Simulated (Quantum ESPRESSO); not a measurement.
# Calculated records

LiAg3Ir2O6: parallel and opposed starts. The structure is monoclinic, space group C2/m (No. 12). The conventional cell has a = 5.287 Å, b = 9.150 Å, c = 6.503 Å, α = 90.00°, β = 106.07°, γ = 90.00°. Nearest to Li lie 6 O at 2.04 to 2.16 Å. Nearest to Ag lie 2 O at 2.09 Å. Nearest to Ag lie 2 O at 1.94 Å. Nearest to Ir lie 6 O at 2.03 to 2.11 Å. O has 1 Ag at 1.94 Å and 2 Ir at 2.11 Å and 1 Li at 2.16 Å nearest. Nearest to O lie 2 Ir at 2.03 to 2.07 Å and 1 Li at 2.04 Å and 1 Ag at 2.09 Å. Farther neighbours and most contacts between anions are not listed. The calculation used PBEsol with U = 2 eV on Ir d (ortho-atomic projectors); plane waves with GBRV 1.5 PBEsol potentials, no spin-orbit coupling (and 1 further level or step) in Quantum ESPRESSO 7.5, with GBRV 1.5 PBEsol, cutoff 544.23 eV, 4×4×4 k-mesh, 81 bands, fermi-dirac occupations, smearing width 0.05 eV, collinear spin, SCF threshold 2.40e-8, Hubbard form dudarev, Hubbard projectors ortho-atomic, mesh matched on, starting moments 0 0 0 0 1 1 0 0 0 0 0 0 μB in one of its runs. The lowest state found is ferromagnetic (from ferro ++) and the largest site moment is 0.402 μB. The next state with moments is antiferromagnetic, 26.8 meV a seeded atom higher. It took 2 runs, 7.9 min in all on 4 MPI ranks of Arm Neoverse V1, shared host (the runs of this entry). This is the lowest of 2 collinear or spinless starts, no proof of the ground state. The run is spin-polarised, with a total moment of 1.80 μB a cell (absolute 1.92).

```xyz
12
Lattice="2.6433 -4.5751 0.0000 2.6433 4.5751 0.0000 -1.7996 0.0000 6.2490" Properties=species:S:1:pos:R:3 pbc="T T T"
Li    0.0000    0.0000    0.0000
Ag    1.7436    3.0378    3.1245
Ag    1.7436   -3.0378    3.1245
Ag    1.7436    0.0000    3.1245
Ir    2.6433   -1.5198    0.0000
Ir    2.6433    1.5198    0.0000
O     1.7992    0.0000    1.1873
O     1.6879    0.0000    5.0617
O     1.7895    3.0378    1.0373
O     1.6976    3.0378    5.2117
O     1.6976   -3.0378    5.2117
O     1.7895   -3.0378    1.0373
```

[Logs and program files are shortened in this print: banners, set-up blocks, solver, clock and traceback lines can be left out without a mark of their own.]

[Logs are printed without paths, hosts, clocks, repeated set-up lines and the standing remarks that a program may print on its own settings, such as how far it seeks lower states.]

[Hosts, paths, dates, database ids (printed as entryN), source tags and the programs' standing remarks are cut or masked in the printed files.]

[Where a cell is said to come from a database of computed structures, the database is the Materials Project.]
